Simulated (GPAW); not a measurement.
# GaN: accuracy against cost in an optics calculation

Aim: the k-mesh of the sum at mesh points that the static response and the spectrum of GaN need.

Program: GPAW 26.7.0. Level of theory: DFT, PBE, plane-wave PAW (GPAW data sets), scalar-relativistic, RPA, optical limit. Results are calculated unless marked as measured.

The database entry behind the starting cell differs from later determinations by our own check (about 0.3 % short, ideal inner coordinate), so it need not match the best structure at ambient conditions.

### Step 1. The structure

The structure is hexagonal, space group P6_3mc (No. 186). The conventional cell has a = 3.180 Å, b = 3.180 Å, c = 5.166 Å, α = 90.00°, β = 90.00°, γ = 120.00°. Ga has 4 N at 1.94 to 1.95 Å nearest. N has 4 Ga at 1.94 to 1.95 Å nearest. Farther neighbours and most contacts between anions are not listed.

Coordinates:

```
Ga N
1.0
     3.18000    0.00000    0.00000
    -1.59000    2.75396    0.00000
     0.00000    0.00000    5.16600
Ga N
2 2
Direct
  0.66667 0.33333 0.50000
  0.33333 0.66667 0.00000
  0.66667 0.33333 0.87500
  0.33333 0.66667 0.37500
```

### Step 2. Bands on a coarser mesh, 6×6×3

The response needs many more empty bands than the density does.

nscf.py reads:

```python
from ase.dft.bandgap import bandgap
from gpaw import GPAW, FermiDirac

calc = GPAW('gs.gpw').fixed_density(kpts={'size': (6, 6, 3), 'gamma': True}, nbands=41, convergence={'bands': 35},
                                    occupations=FermiDirac(0.001), txt='nscf.txt')
print('gap (eV)', bandgap(calc, output=None)[0])
print('direct gap (eV)', bandgap(calc, direct=True, output=None)[0])
print('top band over the Fermi level (eV)', min(calc.get_eigenvalues(kpt=k)[34] for k in range(len(calc.get_ibz_k_points()))) - calc.get_fermi_level())
calc.write('full.gpw', mode='all')
```

Command:

```sh
> OMP_NUM_THREADS=1 python nscf.py
```

Numbers of over 12 decimals in the logs are rounded to 6 here.

Log:

```text
Diagonalizing LCAO Hamiltonian
Converting LCAO to pw mode
convergence criteria:
- Maximum integral of absolute [eigenst]ate change: 4e-08 eV^2 / valence electron
maximum number of iterations: 150

SCF iterations
|iter     |      energy | eigst |  dens |
|iter:   1||             | +3.47 |       |
|iter:   2||             | +1.86 |       |
|iter:   3||             | +0.77 |       |
[...]
|iter:   9||             | -6.38 |       |
|iter:  10||             | -7.19 |       |
|iter:  11||             | -7.75c|       |
SCF steps: 11
  __  _  _
 | _ |_)|_||  |
 |__||  | ||/\| - 26.7.0

Versions:
  Python: 3.12.14
  ASE:    3.29.0
  Numpy:  2.5.5
  Scipy:  1.18.1
  Libxc:  7.0.0

Input parameters:
  mode=PW(ecut=550.0),
  convergence={'bands': 35},
  gpts=array([18, 18, 28]),
  kpts=MonkhorstPack(size=(6, 6, 3), gamma=True),
  maxiter=150,
  nbands=41,
  occupations=Occupations(name='fermi-dirac', width=0.001, fixmagmom=False),
  parallel={},
  xc=XC(name='PBE')

--- standard output ---
gap (eV) 2.021317
direct gap (eV) 2.021317
top band over the Fermi level (eV) 29.835578
```

Wall time 19 s (1 thread of Arm Neoverse V1, shared host); peak memory 0.16 GiB.

### Step 3. Spectrum

The spectrum is a sum over the zone, so the mesh is the first thing to converge.

df.py reads:

```python
from gpaw.response.df import DielectricFunction

df = DielectricFunction('full.gpw', frequencies={'type': 'nonlinear', 'domega0': 0.03, 'omega2': 8},
                        ecut=70,
                        eta=0.12,
                        nbands=35,
                        txt='df.txt')
for direction in ['x']:
    df.get_dielectric_function(xc='RPA', direction=direction, filename=f'df_{direction}.csv')
```

Command:

```sh
> OMP_NUM_THREADS=1 python df.py
```

Log:

```text
Using integrator: PointIntegrator
NonLinearFrequencyDescriptor(from 0.000 to 48.339 eV, 461 points)
Nonperiodic BCs:  [False False False]
Using integrator: PointIntegrator
NonLinearFrequencyDescriptor(from 0.000 to 48.339 eV, 461 points)
Nonperiodic BCs:  [False False False]

Calculating chi0 body with:
    Ground state adapter containing:
    Number of spins: 1
    Number of kpoints: 108
    Number of irreducible kpoints: 17
    Number of completely occupied states: 8
    Number of partially occupied states: 8

    Linear response parametrization:
    q_c: [0.0, 0.0, 0.0]
[...]
Calculating chi0 optical extensions with:
    Ground state adapter containing:
    Number of spins: 1
    Number of kpoints: 108
    Number of irreducible kpoints: 17
    Number of completely occupied states: 8
    Number of partially occupied states: 8

    Linear response parametrization:
    Number of frequency points: 461
    Planewave cutoff: 70.0
    Number of bands: 35
    Number of planewaves: 55
    Broadening (eta): 0.12
Integrating chi0 head and wings.

Symmetries of q_c:
    Direct symmetries (Uq -> q): 6
    Indirect symmetries (TUq -> q): 6
In total 12 allowed symmetries.

17 groups of equivalent kpoints. 84.259259% reduction.

Integral kind: spectral function wings
```

Wall time 4 s (1 thread); peak memory 0.26 GiB.

The Im ε, E ∥ x has structure finer than the step of the table below, so its rows give means over 0.5 eV, whole bins alone (the curve runs from 0 to 14.0 eV). Peaks (eV: height): 2.02: 6.41, 5.71: 10.5, 6.99: 7.67, 7.67: 9.54, 8.27: 6.75, 9.55: 6.00, 11.94: 5.82.

Sum at mesh points, not converged in k; values under the direct gap are tails of Lorentzian lines. Im ε, E ∥ x against photon energy; means over each step:

| photon energy (eV) | Im ε, E ∥ x |
| --- | --- |
| 0.5 | 0.0377 |
| 1.0 | 0.107 |
| 1.5 | 0.437 |
| 2.0 | 3.52 |
| 2.5 | 0.613 |
| 3.0 | 0.315 |
| 3.5 | 1.24 |
| 4.0 | 3.37 |
| 4.5 | 0.796 |
| 5.0 | 3.10 |
| 5.5 | 6.97 |
| 6.0 | 4.80 |
| 6.5 | 5.54 |
| 7.0 | 6.69 |
| 7.5 | 7.66 |
| 8.0 | 6.79 |
| 8.5 | 4.33 |
| 9.0 | 4.47 |
| 9.5 | 4.72 |
| 10.0 | 4.16 |
| 10.5 | 4.00 |
| 11.0 | 4.96 |
| 11.5 | 4.49 |
| 12.0 | 5.30 |
| 12.5 | 3.78 |
| 13.0 | 3.54 |
| 13.5 | 2.74 |

### Step 4. K-mesh of the sum at mesh points

A plain sum over mesh points converges slowly, because sharp features of the joint density of states are sampled at few places.

df.py is that of step 3.

Each run of this series follows a band step on its own mesh, and only the first axis is run.

| k-mesh of the sum at mesh points | electronic dielectric constant ε∞ along x | against the last (%) | curve against the last (%) | time | memory (GiB) |
| --- | --- | --- | --- | --- | --- |
| 6×6×3 | 6.025 | +10.84 | 29.8 | 23 s | 0.26 |
| 9×9×4 | 5.533 | +1.80 | 20.2 | 53 s | 0.26 |
| 9×9×5 | 5.513 | +1.42 | 14.9 | 61 s | 0.26 |
| 12×12×6 | 5.449 | +0.25 | 9.9 | 2 min | 0.27 |
| 15×15×8 | 5.436 | +0.00 | 0.0 | 3.8 min | 0.28 |

The curve's departure is the area between Im ε of a run and of the last, over the area under the last, as far as both reach. Times are for 1 thread of Arm Neoverse V1, shared host, the bands' step included.

The Im ε has structure finer than the step of the table below, so its rows give means over 0.25 eV, whole bins alone (the curve runs from 0 to 14.0 eV). Peaks (eV: height): 6×6×3 2.022: 6.41, 5.715: 10.5, 6.985: 7.67, 7.670: 9.54, 8.269: 6.75, 9.549: 6.00, 11.944: 5.82; 9×9×5 3.018: 3.07, 3.721: 2.56, 6.021: 7.10, 7.097: 7.66, 7.847: 9.09, 9.153: 7.59, 11.633: 5.42; 15×15×8 5.867: 6.37, 6.441: 7.09, 8.147: 7.41, 9.684: 5.44, 11.710: 5.27.

The runs together. The Im ε by photon energy; means over each step:

| photon energy (eV) | 6×6×3 | 9×9×5 | 15×15×8 |
| --- | --- | --- | --- |
| 0.25 | 0.0172 | 0.00968 | 0.00822 |
| 0.50 | 0.0369 | 0.0202 | 0.0170 |
| 0.75 | 0.0628 | 0.0329 | 0.0269 |
| 1.00 | 0.103 | 0.0502 | 0.0393 |
| 1.25 | 0.178 | 0.0784 | 0.0566 |
| 1.50 | 0.371 | 0.141 | 0.0862 |
| 1.75 | 1.25 | 0.393 | 0.170 |
| 2.00 | 4.92 | 1.39 | 0.453 |
| 2.25 | 1.81 | 0.588 | 0.535 |
| 2.50 | 0.517 | 0.351 | 1.12 |
| 2.75 | 0.315 | 0.728 | 1.22 |
| 3.00 | 0.301 | 2.41 | 1.38 |
| 3.25 | 0.411 | 1.10 | 1.24 |
| 3.50 | 0.929 | 0.985 | 1.72 |
| 3.75 | 3.55 | 2.24 | 1.53 |
| 4.00 | 3.78 | 1.53 | 1.41 |
| 4.25 | 1.19 | 1.39 | 2.15 |
| 4.50 | 0.724 | 2.01 | 1.78 |
| 4.75 | 1.01 | 2.55 | 1.86 |
| 5.00 | 3.08 | 3.07 | 2.73 |
| 5.25 | 5.29 | 2.89 | 3.02 |
| 5.50 | 6.36 | 3.73 | 3.94 |
| 5.75 | 8.79 | 4.87 | 5.86 |
| 6.00 | 3.94 | 6.70 | 6.01 |
| 6.25 | 3.63 | 5.65 | 5.89 |
| 6.50 | 5.64 | 6.72 | 6.83 |
| 6.75 | 6.89 | 6.92 | 6.44 |
| 7.00 | 7.00 | 7.02 | 6.72 |
| 7.25 | 6.37 | 6.31 | 6.54 |
| 7.50 | 7.37 | 5.13 | 5.97 |
| 7.75 | 8.70 | 7.58 | 6.03 |
| 8.00 | 6.45 | 7.35 | 6.86 |
| 8.25 | 6.07 | 5.31 | 7.10 |
| 8.50 | 3.79 | 4.06 | 5.95 |
| 8.75 | 4.11 | 4.24 | 4.42 |
| 9.00 | 4.88 | 6.50 | 4.64 |
| 9.25 | 3.57 | 6.54 | 5.08 |
| 9.50 | 5.27 | 5.25 | 4.94 |
| 9.75 | 4.69 | 4.75 | 5.28 |
| 10.00 | 4.09 | 4.06 | 4.32 |
| 10.25 | 3.78 | 2.97 | 3.41 |
| 10.50 | 4.00 | 3.08 | 3.14 |
| 10.75 | 4.37 | 3.96 | 3.67 |
| 11.00 | 4.98 | 4.07 | 4.46 |
| 11.25 | 5.51 | 4.61 | 4.87 |
| 11.50 | 4.25 | 5.30 | 5.04 |
| 11.75 | 4.35 | 5.08 | 5.17 |
| 12.00 | 5.60 | 4.99 | 4.91 |
| 12.25 | 4.73 | 4.76 | 4.77 |
| 12.50 | 3.55 | 4.35 | 4.24 |
| 12.75 | 3.74 | 3.64 | 3.52 |
| 13.00 | 3.65 | 3.00 | 3.00 |
| 13.25 | 3.06 | 2.80 | 2.81 |
| 13.50 | 2.98 | 2.35 | 2.34 |
| 13.75 | 1.94 | 2.08 | 2.21 |

From 12×12×6 on, the result stays within 1 % of the last run, at 52 % of its time. The curve still moves by 10 % between the last two runs.

### Step 5. Results

| Quantity | Value |
| --- | --- |
| k-mesh of the sum at mesh points | 12×12×6 (5.449, 2 min) |

**Reading.** Settings that hold the static response within 1 %: k-mesh of the sum at mesh points: 12×12×6. The cheapest run is off by 10.8 %. The other settings weren't varied here. Convergence concerns the numerics only. Excitons and phonon-assisted transitions are missing; PBE gaps are as a rule too small, which pulls the onset down and ε∞ up. In the base run the sum runs over mesh points 0.41 Å⁻¹ apart with no interpolation, so peaks are partly noise of the mesh and static values carry its error.

[Machine, clock and banner lines and Python warnings are left out of the logs.]

[Logs are printed without paths, hosts, clocks, repeated set-up lines and the standing remarks that a program may print on its own settings, such as how far it seeks lower states.]

[Hosts, paths, dates, database ids (printed as entryN), source tags and the programs' standing remarks are cut or masked in the printed files.]
